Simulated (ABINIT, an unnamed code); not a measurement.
# Tl (Thallium): heat capacity C_V against temperature, fitted and tested on a withheld row

System: Tl (Thallium), 2 Tl in the cell, space group P6_3/mmc. Cell as run: a = 3.403, b = 3.403, c = 5.433 Å, angles 90.0, 90.0, 120.0°, 2 atoms.

Method: DFT LDA, scalar-relativistic, plane waves, PseudoDojo norm-conserving pseudopotentials (ABINIT 10.8.3). Settings shared by all rows: cutoff 27 Ha, 9×9×6 k-mesh, nonlocal form Legendre, Gaussian occupations, smearing width 0.01 Ha, 3×3×2 q-mesh, DOS mesh 15×15×8. These are harmonic frequencies at zero temperature: anharmonic shifts and linewidths and thermal expansion are left out. Spin-orbit coupling is left out, which can matter for the heavy elements here. Electron-phonon sums were run after this but are left out, since no second program bore their λ out within 30 %; a λ that a log prints is not taken as a result. The cutoff lies under the value recommended for these files.

Harmonic thermodynamic functions per atom, summed over the density of states scaled to three modes an atom; melting is ignored.

Computed values, one withheld:

| temperature (K) | heat capacity C_V (J/mol-atom/K) |
| --- | --- |
| 0 | 0.00 |
| 50 | 20.79 |
| 100 | 23.77 |
| 200 | 24.64 |
| 300 | 24.81 |
| 400 | 24.87 |
| 500 | 24.89 |
| 600 | 24.91 |
| 700 | 24.92 |
| 800 | 24.92 |
| 900 | 24.93 |
| 1000 | ? |

**Question.** What heat capacity C_V should the row at temperature = 1000 K hold? Fit a suitable law to the other rows.

**Law.** At high temperature the harmonic heat capacity approaches 3R as C_V = 3R (1 − Θ²/20T² + b/T⁴), a parabola in 1/T², with Θ the second-moment Debye temperature. Only rows above 0.85 × 3R are used. In symbols, C_V = c0 + c1 w + c2 w², w = 10⁴/T², with heat capacity C_V in J/mol-atom/K.

**Fit.** Least squares on 9 rows gives c0 = 24.943, c1 = -1.2192 and c2 = 0.04612.

```csv
temperature (K),w,computed,fit,computed − fit
100,1,23.77,23.770,0.000
200,0.25,24.64,24.641,-0.001
300,0.11111,24.81,24.808,0.002
400,0.0625,24.87,24.867,0.003
500,0.04,24.89,24.894,-0.004
600,0.027778,24.91,24.909,0.001
700,0.020408,24.92,24.918,0.002
800,0.015625,24.92,24.924,-0.004
900,0.012346,24.93,24.928,0.002
```

The intercept, 24.94, stands against 3R = 24.94 J/(mol K). From the linear term, Θ = √(−20 × 10⁴ c1 / c0) = 98.9 K.

**Prediction.** At temperature = 1000 K, w = 0.01, so the law predicts 24.931 J/mol-atom/K. The computed value is 24.93 J/mol-atom/K, within one unit of its last digit of the prediction. The row lies beyond the fitted rows, so this is an extrapolation. The miss is of the size of the rounding of the printed values.

Measured cost of this study's runs, whether or not they are used above (ABINIT, LDA, Tl, 2 atoms, k-mesh 9×9×6, cutoff 27 Ha), on shared hosts:

| run | q-mesh | hardware | wall time |
| --- | --- | --- | --- |
| single point | – | 16 MPI ranks of Arm Neoverse V2 | 5 s |
| phonons by linear response | 3×3×2 | 16 MPI ranks of Arm Neoverse V2 | 5.6 min |
| phonon density of states | 3×3×2 | 1 thread of Arm Neoverse V2 | 0.55 s |

Each time is that of one step. Some steps read the files of earlier runs, which need not all be listed here.

[Host names and launcher messages were left out of these logs when they were recorded.]

[Logs are printed without paths, hosts, clocks, repeated set-up lines and the standing remarks that a program may print on its own settings, such as how far it seeks lower states.]

[Hosts, paths, dates, database ids (printed as entryN), source tags and the programs' standing remarks are cut or masked in the printed files.]
